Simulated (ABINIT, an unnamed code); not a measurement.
## MgS (F-43m): elastic constants by linear response

Aim: elastic and dielectric response of MgS (F-43m).

Method: DFT LDA, scalar-relativistic, plane waves, PseudoDojo norm-conserving pseudopotentials, in ABINIT 10.8.3.

### 1. Set-up

The structure is cubic, space group F-43m (No. 216). The conventional cell has a = 5.666 Å, b = 5.666 Å, c = 5.666 Å, α = 90.00°, β = 90.00°, γ = 90.00°. Nearest to Mg lie 4 S at 2.45 Å. Nearest to S lie 4 Mg at 2.45 Å. Farther neighbours and most contacts between anions are not listed.

### 2. A probe with smearing

A first run with smearing and empty bands tells whether the crystal has a gap, which decides between fixed occupations and smearing later on.

Input file probe.abi:

```
# ground state
tolvrs 1.0d-08
prtden 1
prtwf 1

# basis, mesh and filling
ecut 47.0
ecutsm 3.0
ngkpt 6 6 6
nshiftk 1
shiftk 0.0 0.0 0.0
istwfk *1
occopt 7
tsmear 0.005
nband 14
nstep 100
diemac 9.0
prtebands 0
prtgsr 0

# cell and atoms
acell 3*1.0 Angstrom
rprim 
    -2.83312005 0.0 2.83312005
    0.0 2.83312005 2.83312005
    -2.83312005 2.83312005 0.0
ntypat 2
znucl 12 16
natom 2
typat 1 2
xred 
    0.0 0.0 0.0
    0.75 0.75 0.75
pp_dirpath "./pseudo"
pseudos "Mg.upf, S.upf"
```

The run is started by

```sh
OMP_NUM_THREADS=1 mpirun -n 4 abinit probe.abi > probe.log
```

Numbers of over 12 decimals in the logs are rounded to 6 here.

probe.abo, the main output file:

```text
[banners, grids, parts of the stress and lines that vanish by symmetry left out]
- input  file    -> probe.abi
- output file    -> probe.abo
- root for input  files -> probei
[...]
Symmetries : space group F-4 3 m (#216); Bravais cF (face-center cubic)
[...]
mpw =        4766          nfft =      110592          nkpt =          16
[...]
== DATASET  1 ==================================================================
[...]
cutoff_energies: {ecut:  47.0, pawecutdg:  -1.0, }
[...]
ETOT  1  -70.394172735550    -7.039E+01 7.532E-02 2.627E+02
 ETOT  2  -70.438216902733    -4.404E-02 2.840E-02 4.416E+01
 ETOT  3  -70.442685192430    -4.468E-03 2.147E-03 2.146E-01
 ETOT  4  -70.442697380911    -1.219E-05 9.550E-04 8.689E-03
 ETOT  5  -70.442698212978    -8.321E-07 9.673E-05 1.234E-03
 ETOT  6  -70.442698335498    -1.225E-07 8.436E-05 1.527E-05
 ETOT  7  -70.442698336875    -1.377E-09 1.347E-05 2.342E-07
 ETOT  8  -70.442698336926    -5.112E-11 1.963E-05 1.620E-09
 At SCF step    8       vres2   =  1.62E-09 < tolvrs=  1.00E-08 =>converged.
[...]
sigma(1 1)=  7.19919278E-05  sigma(3 2)=  0.00000000E+00
  sigma(2 2)=  7.19919278E-05  sigma(3 1)=  0.00000000E+00
  sigma(3 3)=  7.19919278E-05  sigma(2 1)=  0.00000000E+00
[...]
convergence: {deltae: -5.112E-11, res2:  1.620E-09, residm:  1.963E-05, diffor: null, }
etotal    :  -7.04426983E+01
[...]
sigma(1 1)=  7.19919278E-05  sigma(3 2)=  0.00000000E+00
  sigma(2 2)=  7.19919278E-05  sigma(3 1)=  0.00000000E+00
  sigma(3 3)=  7.19919278E-05  sigma(2 1)=  0.00000000E+00
[...]
- sigma(1 1)=  2.11807564E+00  sigma(3 2)=  0.00000000E+00
- sigma(2 2)=  2.11807564E+00  sigma(3 1)=  0.00000000E+00
- sigma(3 3)=  2.11807564E+00  sigma(2 1)=  0.00000000E+00
[...]
fcart     -0.0000000000E+00 -0.0000000000E+00 -0.0000000000E+00
           strten      7.1991927802E-05  7.1991927802E-05  7.1991927802E-05
================================================================================

[key lines of the parts left out:]
pressure_GPa:  -2.1181E+00
```

The job ended after 7.6 s (4 MPI ranks of Arm Neoverse V2, shared host).

Read from the output:

- volume per atom: 22.74 Å³
- pressure: -2.118 GPa
- gap on the k-mesh: 3.166 eV

A gap of 3.2 eV opens on this mesh, so the crystal is taken as an insulator.

### 3. Relaxation

The harmonic expansion needs vanishing forces, and a free crystal bears no stress, so cell and atoms are brought to rest. Stress is more sensitive to the basis than forces are: the last 3 Ha under the cutoff are smoothed with ecutsm.

Input file relax.abi:

```
# relaxation
ionmov 2
optcell 2
dilatmx 1.08
ntime 40
tolmxf 1.0d-05
tolvrs 1.0d-14
prtwf 0
prtden 0
chksymtnons 0

# basis, mesh and filling
ecut 47.0
ecutsm 3.0
ngkpt 6 6 6
nshiftk 1
shiftk 0.0 0.0 0.0
istwfk *1
occopt 1
nband 8
nstep 100
diemac 9.0
prtebands 0
prtgsr 0

# cell and atoms
acell 3*1.0 Angstrom
rprim 
    -2.83312005 0.0 2.83312005
    0.0 2.83312005 2.83312005
    -2.83312005 2.83312005 0.0
ntypat 2
znucl 12 16
natom 2
typat 1 2
xred 
    0.0 0.0 0.0
    0.75 0.75 0.75
pp_dirpath "./pseudo"
pseudos "Mg.upf, S.upf"
```

The run is started by

```sh
OMP_NUM_THREADS=1 mpirun -n 4 abinit relax.abi > relax.log
```

relax.abo, the main output file:

```text
[banners, grids, parts of the stress and lines that vanish by symmetry left out]
- input  file    -> relax.abi
- output file    -> relax.abo
- root for input  files -> relaxi
[...]
Symmetries : space group F-4 3 m (#216); Bravais cF (face-center cubic)
[...]
mpw =        5978          nfft =      157464          nkpt =          16
[...]
== DATASET  1 ==================================================================
[...]
cutoff_energies: {ecut:  47.0, pawecutdg:  -1.0, }
[...]
ETOT  1  -70.373023428148    -7.037E+01 7.080E-01 3.467E+02
 ETOT  2  -70.439368651780    -6.635E-02 1.060E-05 4.672E+01
 ETOT  3  -70.442677479787    -3.309E-03 2.125E-05 4.423E-01
 ETOT  4  -70.442697574802    -2.010E-05 1.934E-07 1.058E-02
 ETOT  5  -70.442698153033    -5.782E-07 2.859E-08 1.785E-03
[...]
At SCF step   11       vres2   =  3.81E-15 < tolvrs=  1.00E-14 =>converged.
[...]
sigma(1 1)=  7.19907000E-05  sigma(3 2)=  0.00000000E+00
  sigma(2 2)=  7.19907000E-05  sigma(3 1)=  0.00000000E+00
  sigma(3 3)=  7.19907000E-05  sigma(2 1)=  0.00000000E+00
[...]
convergence: {deltae:  5.969E-13, res2:  3.810E-15, residm:  4.199E-19, diffor: null, }
etotal    :  -7.04426983E+01
[...]
ETOT  1  -70.442506339478    -7.044E+01 8.723E-07 8.843E+00
[...]
At SCF step   11       vres2   =  3.23E-17 < tolvrs=  1.00E-14 =>converged.
[...]
sigma(1 1)=  6.02337064E-05  sigma(3 2)=  0.00000000E+00
  sigma(2 2)=  6.02337064E-05  sigma(3 1)=  0.00000000E+00
  sigma(3 3)=  6.02337064E-05  sigma(2 1)=  0.00000000E+00
[...]
convergence: {deltae:  1.975E-12, res2:  3.227E-17, residm:  1.599E-20, diffor: null, }
etotal    :  -7.04428296E+01
[...]
ETOT  1  -70.435303166951    -7.044E+01 2.137E-04 2.162E+02
[...]
At SCF step   11       vres2   =  7.22E-16 < tolvrs=  1.00E-14 =>converged.
[...]
sigma(1 1)= -3.00372153E-06  sigma(3 2)=  0.00000000E+00
  sigma(2 2)= -3.00372153E-06  sigma(3 1)=  0.00000000E+00
  sigma(3 3)= -3.00372153E-06  sigma(2 1)=  0.00000000E+00
[...]
convergence: {deltae:  7.461E-12, res2:  7.217E-16, residm:  3.240E-19, diffor: null, }
etotal    :  -7.04431141E+01
[...]
ETOT  1  -70.443097715062    -7.044E+01 6.873E-11 4.735E-01
[...]
At SCF step   10       vres2   =  1.49E-15 < tolvrs=  1.00E-14 =>converged.
[...]
sigma(1 1)=  1.12589814E-07  sigma(3 2)=  0.00000000E+00
  sigma(2 2)=  1.12589814E-07  sigma(3 1)=  0.00000000E+00
  sigma(3 3)=  1.12589814E-07  sigma(2 1)=  0.00000000E+00
[...]
convergence: {deltae: -2.018E-12, res2:  1.492E-15, residm:  1.449E-19, diffor: null, }
etotal    :  -7.04431148E+01
[...]
ETOT  1  -70.443114755668    -7.044E+01 3.324E-08 6.189E-04
[...]
ETOT  8  -70.443114777969     1.577E-12 1.270E-19 3.374E-14
 ETOT  9  -70.443114777964     4.619E-12 5.982E-21 4.933E-16
 At SCF step    9       vres2   =  4.93E-16 < tolvrs=  1.00E-14 =>converged.
[...]
sigma(1 1)=  1.91419357E-10  sigma(3 2)=  0.00000000E+00
  sigma(2 2)=  1.91419357E-10  sigma(3 1)=  0.00000000E+00
  sigma(3 3)=  1.91419357E-10  sigma(2 1)=  0.00000000E+00
[...]
convergence: {deltae:  4.619E-12, res2:  4.933E-16, residm:  5.982E-21, diffor: null, }
etotal    :  -7.04431148E+01
[...]
At Broyd/MD step   5, gradients are converged :
[...]
sigma(1 1)=  1.91419357E-10  sigma(3 2)=  0.00000000E+00
  sigma(2 2)=  1.91419357E-10  sigma(3 1)=  0.00000000E+00
  sigma(3 3)=  1.91419357E-10  sigma(2 1)=  0.00000000E+00
[...]
- sigma(1 1)=  5.63175193E-06  sigma(3 2)=  0.00000000E+00
- sigma(2 2)=  5.63175193E-06  sigma(3 1)=  0.00000000E+00
- sigma(3 3)=  5.63175192E-06  sigma(2 1)=  0.00000000E+00
[...]
fcart     -0.0000000000E+00 -0.0000000000E+00 -0.0000000000E+00
           strten      1.9141935736E-10  1.9141935736E-10  1.9141935693E-10
================================================================================

[key lines of the parts left out:]
pressure_GPa:  -5.6318E-06
Total energy (etotal) [Ha]= -7.04431147779640E+01
```

It took 32 s on 4 MPI ranks; 2.1 min of CPU time.

Relaxation path:

```csv
step,energy less that of the first step (eV),largest force (eV/Å),volume (Å³)
1,0.0000,0.0000,45.48
2,-0.0036,0.0000,45.19
3,-0.0113,0.0000,43.76
4,-0.0113,0.0000,43.82
5,-0.0113,0.0000,43.82
```

```csv
"conventional cell, symmetrised",before,after,change
a (Å),5.666,5.596,-1.2 %
b (Å),5.666,5.596,-1.2 %
c (Å),5.666,5.596,-1.2 %
volume (Å³/atom),22.74,21.91,-3.7 %
```

Final coordinates:

```
Mg S
1.0
    -2.79819    0.00000    2.79819
     0.00000    2.79819    2.79819
    -2.79819    2.79819    0.00000
Mg S
1 1
Cartesian
  0.0000 0.0000 0.0000
  -4.1973 4.1973 4.1973
```

This step gave:

| Property | Result |
| --- | --- |
| volume per atom | 21.91 Å³ |
| pressure | -5.63e-6 GPa |

The volume changes by -3.7 % in this run and stands -3.7 % from the first cell.

### 4. Ground state

First-order wavefunctions inherit every error of the ground state, hence the very tight tolvrs. ecutsm smooths the kinetic energy at the cutoff, which the strain response needs since the basis changes with the cell.

Input file gs.abi:

```
# ground state
tolvrs 1.0d-16
prtden 1
prtwf 1

# basis, mesh and filling
ecut 47.0
ecutsm 3.0
ngkpt 8 8 8
nshiftk 1
shiftk 0.0 0.0 0.0
istwfk *1
occopt 1
nband 8
nstep 100
diemac 9.0
prtebands 0
prtgsr 0

# cell and atoms
acell 3*1.0 Angstrom
rprim 
    -2.798193237 0.0 2.798193237
    0.0 2.798193237 2.798193237
    -2.798193237 2.798193237 0.0
ntypat 2
znucl 12 16
natom 2
typat 1 2
xred 
    0.0 0.0 0.0
    0.75 0.75 0.75
pp_dirpath "./pseudo"
pseudos "Mg.upf, S.upf"
```

The run is started by

```sh
OMP_NUM_THREADS=1 mpirun -n 4 abinit gs.abi > gs.log
```

gs.abo, the main output file:

```text
[banners, grids, parts of the stress and lines that vanish by symmetry left out]
- input  file    -> gs.abi
- output file    -> gs.abo
- root for input  files -> gsi
[...]
Symmetries : space group F-4 3 m (#216); Bravais cF (face-center cubic)
[...]
mpw =        4584          nfft =      110592          nkpt =          29
[...]
== DATASET  1 ==================================================================
[...]
cutoff_energies: {ecut:  47.0, pawecutdg:  -1.0, }
[...]
ETOT  1  -70.284671894912    -7.028E+01 9.104E-01 1.655E+02
 ETOT  2  -70.442733529100    -1.581E-01 5.509E-05 3.767E+00
 ETOT  3  -70.443107326684    -3.738E-04 3.019E-06 4.189E-01
 ETOT  4  -70.443137679915    -3.035E-05 2.370E-07 2.356E-02
 ETOT  5  -70.443139480359    -1.800E-06 1.999E-08 3.876E-03
[...]
ETOT 12  -70.443139812263    -5.542E-13 5.953E-20 4.302E-16
 ETOT 13  -70.443139812266    -3.368E-12 3.188E-22 2.229E-18
 At SCF step   13       vres2   =  2.23E-18 < tolvrs=  1.00E-16 =>converged.
[...]
sigma(1 1)=  1.54265802E-07  sigma(3 2)=  0.00000000E+00
  sigma(2 2)=  1.54265802E-07  sigma(3 1)=  0.00000000E+00
  sigma(3 3)=  1.54265802E-07  sigma(2 1)=  0.00000000E+00
[...]
convergence: {deltae: -3.368E-12, res2:  2.229E-18, residm:  3.188E-22, diffor: null, }
etotal    :  -7.04431398E+01
[...]
sigma(1 1)=  1.54265802E-07  sigma(3 2)=  0.00000000E+00
  sigma(2 2)=  1.54265802E-07  sigma(3 1)=  0.00000000E+00
  sigma(3 3)=  1.54265802E-07  sigma(2 1)=  0.00000000E+00
[...]
- sigma(1 1)=  4.53865659E-03  sigma(3 2)=  0.00000000E+00
- sigma(2 2)=  4.53865659E-03  sigma(3 1)=  0.00000000E+00
- sigma(3 3)=  4.53865659E-03  sigma(2 1)=  0.00000000E+00
[...]
fcart     -4.9728185056E-32  4.9728185056E-32 -1.4918455517E-31
           strten      1.5426580193E-07  1.5426580193E-07  1.5426580193E-07
================================================================================

[key lines of the parts left out:]
pressure_GPa:  -4.5387E-03
```

It took 10 s on 4 MPI ranks; 40 s of CPU time.

This step gave:

```yaml
pressure: -0.004539 GPa
```

The cell stands at -0.0045 GPa, close enough for phonons.

### 5. The gap at rest

Empty bands on the ground state's density check that the gap assumed so far is there in this cell.

Input file gap.abi:

```
# empty bands on the ground state's density
iscf -2
getden_filepath "gso_DEN"
tolwfr 1.0d-12
nbdbuf 2
prtwf 0

# basis, mesh and filling
ecut 47.0
ecutsm 3.0
ngkpt 8 8 8
nshiftk 1
shiftk 0.0 0.0 0.0
istwfk *1
occopt 1
nband 12
nstep 100
diemac 9.0
prtebands 0
prtgsr 0

# cell and atoms
acell 3*1.0 Angstrom
rprim 
    -2.798193237 0.0 2.798193237
    0.0 2.798193237 2.798193237
    -2.798193237 2.798193237 0.0
ntypat 2
znucl 12 16
natom 2
typat 1 2
xred 
    0.0 0.0 0.0
    0.75 0.75 0.75
pp_dirpath "./pseudo"
pseudos "Mg.upf, S.upf"
```

The run is started by

```sh
OMP_NUM_THREADS=1 mpirun -n 4 abinit gap.abi > gap.log
```

gap.abo, the main output file:

```text
[banners, grids, parts of the stress and lines that vanish by symmetry left out]
- input  file    -> gap.abi
- output file    -> gap.abo
- root for input  files -> gapi
[...]
Symmetries : space group F-4 3 m (#216); Bravais cF (face-center cubic)
[...]
mpw =        4584          nfft =      110592          nkpt =          29
[...]
== DATASET  1 ==================================================================
[...]
cutoff_energies: {ecut:  47.0, pawecutdg:  -1.0, }
[...]
-outvars: echo values of variables after computation
            acell      1.8897261259E+00  1.8897261259E+00  1.8897261259E+00 Bohr
================================================================================
```

It took 6.9 s on 4 MPI ranks; 27 s of CPU time.

Read from the output:

| Quantity | Value |
| --- | --- |
| gap on the k-mesh | 3.351 eV |

In this cell the gap on the mesh is 3.4 eV, direct, so fixed occupations hold.

(Part 1 of 3 ends here.)

[Host names and launcher messages were left out of these logs when they were recorded.]

[Logs are printed without paths, hosts, clocks, repeated set-up lines and the standing remarks that a program may print on its own settings, such as how far it seeks lower states.]

[Hosts, paths, dates, database ids (printed as entryN), source tags and the programs' standing remarks are cut or masked in the printed files.]
